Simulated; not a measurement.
# The substitutional impurity Sn_Ca in CaO (Fm-3m) at charge −1, part 2 of 2

How does the lattice of CaO (Fm-3m) respond to Sn_Ca at charge −1, and which states lie at the filling edge? The model is a cell of 54 host atoms with 1 Ca taken out and 1 Sn put in.

Plane-wave PAW DFT, r2SCAN; relaxation and single points of a defect supercell at fixed charge in a uniform background.

So far: Set-up; Relaxing the atoms, r2SCAN.

**3. Single point on the relaxed structure**

Level of this step: plane-wave PAW DFT, r2SCAN; single point of a charged defect supercell on the structure relaxed with r2SCAN; PAW set soft_1.

The relaxed structure is kept and the sampling changed to a 2×2×2 shifted mesh. This run also reports how far each state near the gap is spread, and the spin density at the nuclei.

The sampling is now a 2×2×2 shifted mesh.

qm1_M1.point/input.yaml

```yaml
crystal:
  checkpoint: "../qm1_M1.relax.run"
  host: checkpoint
total_charge: -1
basis:
  ecutwfc: 500
  xc_grid: 2
hamiltonian:
  xc: r2scan
  pseudopotentials: { kind: paw, paw: { folder: soft_1 } }
kpoints:
  mp_grid: { grid: [2, 2, 2], shift: [0.5, 0.5, 0.5] }
magnetization:
  spin_polarized: true
  initial_magnetization: 1
  spin_locking: { lock_magnetization: hard }
scf:
  occupations: { method: fermi_dirac, width: 0.01 }
  max_iter: 100
output:
  forces: true
  eigenvalues: true
  charged_corrections:
    epsilon: 3.85
    static_epsilon: 16.67
    defect_position: [0.666667, 0.666667, 0.333333]
  eigenstates: { localisation: true }
  populations: true
  efg: {}
  band_densities: [{ bands: [v1, v1] }, { bands: [c1, c1] }]
  write_density: true
  write_potential: true
  volumetric_format: npy
checkpoint:
  read: "../qm1_M1.relax.run"
  write: "../qm1_M1.point.run"
  compress: false
  write_wavefunctions: false
  write_every: 100000
```

Launch:

```bash
dft run input.yaml --threads 4 --pin off --max-ram 15073MiB --backend cpu --events-out ev --progress --plain --runs-dir out
```

Numbers of over 12 decimals in the logs are rounded to 6 here.

Log:

```text
[...]
crystal.checkpoint: the structure is that of <dir>, a `relax` run, at its step 6: its result, under r2scan at a charge of -1 e; 54 atoms read, 0 with a starting moment; crystal.structure_sha256 for this input is
Sn: output.efg is read without spin–orbit coupling, which moves field gradients at and beside such atoms by some per cent and up to a factor of two; PAW files take it under magnetization.noncollinear and magnetization.spin_orbit
[...]
Crystal: 54 atoms, lattice volume = 744.345 Å³
Basis set: ecut = 500 eV, 18883 PW (Γ), exchange–correlation on 150×150×150 points (8 copies of the dense FFT grid, shifted against one another)
Bands: 273, of which v1, the nominal top of the filled ones, is band 219 counted from 1 (218 counted from 0)
Symmetry: 1 space group operations
[...]
k-points: 4 of 8 (time reversal used)
[...]
Stability of the state it starts from, as read at its close in the collinear treatment: not read, because the mixer in use, unlike msr1, does not test its closes by its own steps (another_mixer); its run was given moments
Starting moments: Σ|m| = 1 μB on 54 of 54 sites; this step starts from the density that it was given
[...]
SCF iter  10: F=-68840.428880 eV  HF=-68840.428880 eV  |F-HF|=3.38e-9  |Δ(HF+E_count)|=   5.63e-9  Δρ=6.31e-7 (↑6.16e-7 ↓6.31e-7)  dr2=4.62e-9  dr2_τ=2.20e-10  dr2_m=3.62e-11  M=1.000 μB ∫|m|=1.113 μB  ethr=4.27e-12  ⟨swp⟩=6.5  Hψ=10055  notcnv=0
SCF 1 converged in 10 iterations: F = -68840.428880 eV  dr2 = 4.62e-9
[...]
this state was not tested for a lower state beside it, because the mixer in use, unlike msr1, does not test its closes by its own steps (another_mixer; see scf.mixing.algorithm and scf.lower_state_search)
SCF converged after 10 iterations
Magnetization: 1.0000 μB (219.0000 up, 218.0000 down)
Absolute magnetization: 1.1143 μB (∫|ρ↑−ρ↓|, with the PAW one-centre terms)
[...]
Per-site moments (μB) at R_I (Å): [(0.013154, 0.960403), (-0.00114425, 0.983950), (0.016023, 0.988551), [... 51 left out ...]
Free energy (F): -68840.428880 eV
[...]
Internal energy: -68840.428350 eV  (E = F + TS)
E sigma→0 (E₀):  -68840.428615 eV
Entropy (-TS):   -0.000531 eV (-0.010 meV/atom)
Fermi energy:    12.133956 (↑ 12.241274, ↓ 10.711668) eV
[...]
--- Forces (eV/Å), atoms counted from 1 ---
  atom   1  Ca     0.02355099     0.02580146    -0.06198746
  atom   2  O     -0.01888081    -0.01802294     0.03930334
  [... 25 atoms left out ...]
  atom  28  O     -0.02311703    -0.02039991     0.01937891
  [... 3 atoms left out ...]
  atom  32  O     -0.02042865     0.02034584    -0.02226747
  [... 1 atom left out ...]
  atom  34  O     -0.01637300     0.02147020     0.02357585
  [... 2 atoms left out ...]
  atom  37  Ca     0.00051375    -0.00247504     0.00330607
  [... 1 atom left out ...]
  atom  39  Ca     0.01510911    -0.02309913     0.01412561
  [... 4 atoms left out ...]
  atom  44  O      0.02136826    -0.01992948    -0.02607641
  [... 1 atom left out ...]
  atom  46  O      0.02086140    -0.01723892     0.02048975
  [... 2 atoms left out ...]
  atom  49  Ca    -0.02084331    -0.01965676     0.01917078
  atom  50  O      0.02471152     0.02234183    -0.01787053
  atom  51  Sn    -0.00124072     0.00165633    -0.00059316
  [... 3 atoms left out ...]
  max |Σ_I F_I| component: 7.91e-2 eV/Å
--- PAW observables at the nuclei: V_zz in 10²¹ V/m², potentials from the cell's mean, atoms counted from 1 ---
  [... 54 lines on atoms farther from the defect left out ...]
  atom  28  O  V_zz =    +1.603544   η = 0.0014   by run symmetry: allowed
            electrostatic potential = -624.871424 V   contact ρ = 2156.194537 e/Å³   contact ρ_s (e/Å³): all electrons +0.003428, valence +0.002174
  [... 6 lines on atoms farther from the defect left out ...]
  atom  32  O  V_zz =    +1.639715   η = 0.0017   by run symmetry: allowed
[...]
atom  34  O  V_zz =    +1.769405   η = 0.0015   by run symmetry: allowed
[...]
atom  37  Ca V_zz =    +0.379966   η = 0.7662   by run symmetry: allowed
[...]
atom  39  Ca V_zz =    +0.443975   η = 0.0851   by run symmetry: allowed
[...]
atom  44  O  V_zz =    +1.576707   η = 0.0017   by run symmetry: allowed
[...]
atom  46  O  V_zz =    +1.708802   η = 0.0018   by run symmetry: allowed
[...]
atom  49  Ca V_zz =    +0.490718   η = 0.0530   by run symmetry: allowed
[...]
atom  50  O  V_zz =    +1.738827   η = 0.0005   by run symmetry: allowed
[...]
atom  51  Sn V_zz =    -0.625842   η = 0.0163   by run symmetry: allowed
[...]
--- Charged-cell corrections in eV (Makov–Payne, q = -1.000 e, ε = 3.850 of the electrons, 16.670 with the ions) ---
[...]
E_corr1          = +0.595995  (monopole, q²α_M/2εL)
  F Makov-Payne    = n/a  (the rows are of the electrons' constant alone; dft place-levels tells what screens the charge)
[...]
--- Band table (eV; the first three rows and the last of 8) ---
[...]
[... further k-points left out ...]
--- Löwdin populations: 54 sites ---
  site symbol       q [e]    m [muB]
     0     Ca      8.3337     0.0009
     1      O      7.3689    -0.0021
  [... 25 atoms left out ...]
    27      O      7.2585    -0.0003
  [... 3 atoms left out ...]
    31      O      7.2576    -0.0003
  [... 1 atom left out ...]
    33      O      7.2541    -0.0003
  [... 2 atoms left out ...]
    36     Ca      8.3353     0.0009
  [... 1 atom left out ...]
    38     Ca      8.3356     0.0009
  [... 4 atoms left out ...]
    43      O      7.2593    -0.0003
  [... 1 atom left out ...]
    45      O      7.2558    -0.0003
  [... 2 atoms left out ...]
    48     Ca      8.3357     0.0009
    49      O      7.2548    -0.0003
    50     Sn     13.3756     0.0156
  [... 3 atoms left out ...]
  spilling = 0.019708 (of n_electrons = 437.000000)
--- Band densities, each state counted as filled ---
  window                                       electrons  max residual (eV)  cut levels
  bands: [v1, v1]                    1.000000 + 1.000000             3.0e-4           0
  bands: [c1, c1]                    1.000000 + 1.000000             2.8e-4           2
```

Wall time 5 min (4 threads of Arm Neoverse V1, shared host); peak memory 5.4 GiB; 19 min of CPU time.

In the SCF lines HF is the Harris–Foulkes energy and dr2 the Hartree energy of the density residual, in eV; the loop may stop once dr2 is under the threshold and the program's other checks hold. Hψ counts applications of the Hamiltonian.

Under r2SCAN at a 2×2×2 shifted mesh the largest force component on this structure is 0.06 eV/Å.

From eigenstates.tsv, first k-point; energies on the run's zero. The participation number counts the atoms that a state is spread over, of 54; bands count from 0.

```
spin  band  energy (eV)  occupation  participation  largest share on  share
down   212        7.130        1.00           26.6               O18   0.06
down   213        7.136        1.00           25.6               O36   0.06
down   214        7.258        1.00           28.3               O40   0.05
down   215        7.420        1.00           28.7               O38   0.04
down   216        7.420        1.00           28.7               O14   0.04
down   217        9.308        1.00            7.2              Sn51   0.27
down   218       12.261        0.00           46.1               Ca5   0.03
down   219       12.329        0.00           45.0               Ca5   0.03
down   220       12.329        0.00           45.0               Ca5   0.03
down   221       12.687        0.00           31.8              Sn51   0.10
down   222       12.779        0.00           44.2              Sn51   0.04
  up   213        7.137        1.00           25.6               O36   0.06
  up   214        7.257        1.00           28.3               O40   0.05
  up   215        7.421        1.00           28.7               O38   0.04
  up   216        7.421        1.00           28.7               O40   0.04
  up   217        9.297        1.00            7.3              Sn51   0.27
  up   218       12.203        0.98           45.9               Ca5   0.03
  up   219       12.287        0.01           45.0               Ca5   0.03
  up   220       12.287        0.01           45.0               Ca5   0.03
  up   221       12.635        0.00           32.3              Sn51   0.10
  up   222       12.739        0.00           44.4              Sn51   0.04
  up   223       12.739        0.00           44.5              Sn51   0.04
```

Valence electrons by atom (Löwdin), nearest atoms first, with the excess over far atoms of the same element, which can also hold differences between inequivalent host sites (the log counts sites from 0):

```
atom  distance from the centre (Å)  electrons  excess
Sn51                          0.01     13.376       -
 O50                          2.48      7.255  -0.114
 O34                          2.49      7.254  -0.115
 O32                          2.49      7.258  -0.112
 O46                          2.49      7.256  -0.113
 O44                          2.50      7.259  -0.110
 O28                          2.50      7.259  -0.111
Ca49                          3.39      8.336   0.000
```

The atoms' spheres hold 0.36 of the 1 μB, none over 0.02 μB.

Isotropic hyperfine couplings from the contact spin densities (Fermi contact term with core polarisation, no dipolar part), the largest:

```
atom  isotope  distance from the centre (Å)  contact spin density (e/Å³)  A (MHz)
Sn51    119Sn                          0.01                       -0.270     67.0
 Ca5     43Ca                          5.87                      -0.0383      1.7
Ca25     43Ca                          5.87                      -0.0383      1.7
 Ca3     43Ca                          5.87                      -0.0376      1.7
Ca17     43Ca                          5.87                      -0.0376      1.7
Ca41     43Ca                          5.87                      -0.0376      1.7
Ca27     43Ca                          5.87                      -0.0375      1.7
Ca31     43Ca                          5.87                      -0.0375      1.7
Ca43     43Ca                          5.87                      -0.0375      1.7
Ca21     43Ca                          3.40                      -0.0317      1.4
```

Electrostatic potential energy in the ac plane at fractional y = 0.667, through the centre, with atoms of Ca and Sn within 0.45 Å of it. With pseudopotentials it is smooth inside the atoms' cores, unlike the true potential.

Ten even steps from '_' (-57 eV) to '@' (12 eV), each cell a mean:
```
__..==%%@@@@@@%%++..__::**%%@@@@@@##--____--##@@@@@@@@**::
++==**%%@@@@@@@@%%**====##%%@@@@@@@@%%++==++##@@@@@@@@@@##
%%%%%%@@@@@@@@@@@@@@%%%%%%@@@@@@@@@@@@@@%%%%%%@@@@@@@@@@@@
@@@@@@@@@@@@@@@@@@@@@@@@@@@@@@@@@@@@@@@@@@@@@@@@@@@@@@@@@@
@@@@@@@@@@@@@@@@@@@@@@@@@@@@@@@@@@@@@@@@@@@@@@@@@@@@@@@@@@
%%@@@@@@@@@@%%##**##%%@@@@@@@@@@%%##**##%%@@@@@@@@@@%%####
--**%%@@@@@@%%**::::==##@@@@@@@@%%==::::++%%@@@@@@@@##--..
__::**@@@@@@@@**..____--%%@@@@@@%%++______++%%@@@@@@##--__
__..++%%@@@@@@%%++..__::**@@@@@@@@##==____--##@@@@@@@@**::
++==**%%@@@@@@@@%%**==++##%%@@@@@@@@%%**==++##@@@@@@@@@@##
%%%%%%@@@@@@@@@@@@@@%%%%%%@@@@@@@@@@@@@@%%%%%%@@@@@@@@@@@@
@@@@@@@@@@@@@@@@@@@@@@@@@@@@@@@@@@@@@@@@@@@@@@@@@@@@@@@@@@
@@@@@@@@@@@@@@@@@@@@@@@@@@@@@@@@@@%%%%@@@@@@@@@@@@@@@@@@@@
%%@@@@@@@@@@%%##**##%%@@@@@@@@@@##******%%@@@@@@@@@@%%####
--**%%@@@@@@%%**::::==##@@@@@@@@**++####**##@@@@@@@@##--..
__::**@@@@@@@@**..____--%%@@@@@@##++@@@@@@++##@@@@@@##--__
__..==%%@@@@@@%%++..__::**%%@@@@@@****@@@@****%%@@@@@@**::
++==**%%@@@@@@@@%%**====##%%@@@@@@@@##****++**%%@@@@@@@@##
%%%%%%@@@@@@@@@@@@@@%%%%%%@@@@@@@@@@@@%%####%%@@@@@@@@@@@@
@@@@@@@@@@@@@@@@@@@@@@@@@@@@@@@@@@@@@@@@@@@@@@@@@@@@@@@@@@
@@@@@@@@@@@@@@@@@@@@@@@@@@@@@@@@@@@@@@@@@@@@@@@@@@@@@@@@@@
%%@@@@@@@@@@%%##**##%%@@@@@@@@@@%%##**##%%@@@@@@@@@@%%####
--**%%@@@@@@%%**::::==##@@@@@@@@%%==::::++%%@@@@@@@@##--::
__::**@@@@@@@@**..____--%%@@@@@@%%++____..++%%@@@@@@##--__
```
Columns run along a (10.2 Å; values clipped at the 3rd and 97th percentile), rows up along c (10.2 Å). Atoms in or near the plane, at fractional coordinates: Ca at (0.00, 0.00), Ca at (0.00, 0.33), Ca at (0.00, 0.67), Ca at (0.33, 0.00), Ca at (0.33, 0.33), Ca at (0.33, 0.67), Ca at (0.67, 0.00), Sn at (0.67, 0.33), Ca at (0.67, 0.67).

Valence density in the ac plane at fractional y = 0.667, through the centre, with atoms of Ca and Sn within 0.45 Å of it. It is the smooth field of the valence electrons, not physical close to the nuclei.

Values in units of 1e0 e/Å³, 13 rows by 16 columns, each cell a mean:
```
4.0 1.5 0.1 0.1 0.8 3.6 2.5 0.3 0.1 0.3 2.7 3.5 0.7 0.1 0.1 1.6
0.3 0.3 0.1 0.1 0.1 0.2 0.3 0.1 0.1 0.1 0.1 0.3 0.2 0.1 0.1 0.1
0.1 0.1 0.1 0.1 0.3 0.2 0.1 0.1 0.1 0.2 0.2 0.1 0.1 0.1 0.2 0.3
2.3 0.3 0.1 0.3 2.5 3.2 0.6 0.1 0.1 1.5 3.6 1.4 0.1 0.1 0.7 3.3
5.1 1.4 0.1 0.1 1.7 5.2 2.7 0.2 0.1 0.7 4.3 4.2 0.6 0.1 0.3 3.0
0.9 0.6 0.1 0.1 0.1 0.7 0.8 0.2 0.1 0.1 0.4 1.0 0.3 0.1 0.1 0.2
0.1 0.1 0.1 0.1 0.1 0.1 0.1 0.1 0.1 0.2 0.1 0.1 0.1 0.1 0.1 0.1
1.0 0.1 0.1 0.3 1.6 1.5 0.2 0.1 0.2 1.3 2.7 0.7 0.1 0.1 0.5 1.9
5.2 1.1 0.1 0.2 2.6 5.7 2.2 0.2 0.1 1.6 8.8 5.9 0.5 0.1 0.5 4.1
2.2 1.1 0.1 0.1 0.3 1.9 1.7 0.2 0.1 0.2 1.7 3.0 0.7 0.1 0.1 0.7
0.1 0.1 0.1 0.1 0.1 0.1 0.1 0.1 0.1 0.1 0.1 0.2 0.2 0.1 0.1 0.1
0.3 0.1 0.1 0.2 0.7 0.5 0.1 0.1 0.1 0.5 0.7 0.2 0.1 0.1 0.3 0.7
3.9 0.6 0.1 0.3 2.9 4.9 1.4 0.1 0.1 1.6 5.0 2.6 0.2 0.1 0.7 4.2
```
Columns run along a (10.2 Å), rows up along c (10.2 Å). Atoms in or near the plane, at fractional coordinates: Ca at (0.00, 0.00), Ca at (0.00, 0.33), Ca at (0.00, 0.67), Ca at (0.33, 0.00), Ca at (0.33, 0.33), Ca at (0.33, 0.67), Ca at (0.67, 0.00), Sn at (0.67, 0.33), Ca at (0.67, 0.67).

From the caveats of place-levels on the r2SCAN run of this state at a 2×2×2 shifted mesh, each cut to its opening words:

- charge −1 (1 μB): it parts from the run at its places by a charge that spreads by about 3.7 Å along one vector (1.4 Å or more is wide), by its potential at epsilon 3.85, taken [...]
- charge −1 (1 μB): a band-filling correction moves a carrier to the host's band edge, which changes its energy by -0.380 eV
- charge −1 (1 μB): its alignment with the host at atomic sites is doubtful: the cell is too small to show whether the defect's potential has decayed: take a larger one
- charge −1 (1 μB): its moments are held at its close (magnetization.spin_locking), by a field of 0.088 eV a Bohr magneton, and its energy and levels are of the state that this [...]
- charge −1 (1 μB): flagged: stability check not made

**4. Results**

- charge: −1
- total moment: 1.00 μB, locked in the input
- energy gained in the first finished relaxation of this state as set up: 0.86 eV, from the randomly displaced start
- largest displacement from the ideal sites: 0.10 Å
- neighbours of Sn51: O 2.48, O 2.48, O 2.49, O 2.50, O 2.50, O 2.50 Å
- move of Sn51 off its site: 0.01 Å
- states at the filling edge: highest filled above lowest empty

What this shows: At charge −1 the cell relaxes by 0.86 eV from its start (a figure that depends in part on that start) in its first finished relaxation; after the last one (r2SCAN) atoms stand up to 0.10 Å from the ideal sites. place-levels (r2SCAN) holds charge −1 at 1 μB, and puts (0/−1) at 4.23 eV (with band filling) above the valence top, with a gap of 4.20 eV. The energy fell by 0.858 eV from the randomly displaced start; against the sites as typed, O44 ends farthest off, by 0.10 Å, once the mean shift is taken out. Against a neutral run at the same places, place-levels reads the difference in charge as wide (3.66 Å where it is widest against the cell, wide from 1.44 Å); the carrier so read can be that of either run. Under r2SCAN at a 2×2×2 shifted mesh, the highest filled level lies above the lowest empty one, over k-points or spin channels, under a smearing of 0.01 eV. Under r2SCAN at a 2×2×2 shifted mesh, the place-levels run that reads this state adds a band-filling term of -0.38 eV, which it does where it finds carriers beyond a band edge of the host. Under r2SCAN the spin or a carrier reads as spread out; as far as it is, those hyperfine couplings shrink as the cell grows and aren't those of a centre alone. What this leaves open: r2SCAN makes the gap too small and tends to spread out bound carriers; spin–orbit coupling, which can matter with heavy atoms, is left out.

[Logs are printed without paths, hosts, clocks, repeated set-up lines and the standing remarks that a program may print on its own settings, such as how far it seeks lower states.]

[Hosts, paths, dates, database ids (printed as entryN), source tags and the programs' standing remarks are cut or masked in the printed files.]

[A defect's name tells the site on which it was built; relaxed atoms can leave that site.]

[For some hosts the program warned that the k-mesh of the response run may be too coarse for force constants and the static dielectric constant; such warnings are not shown here.]
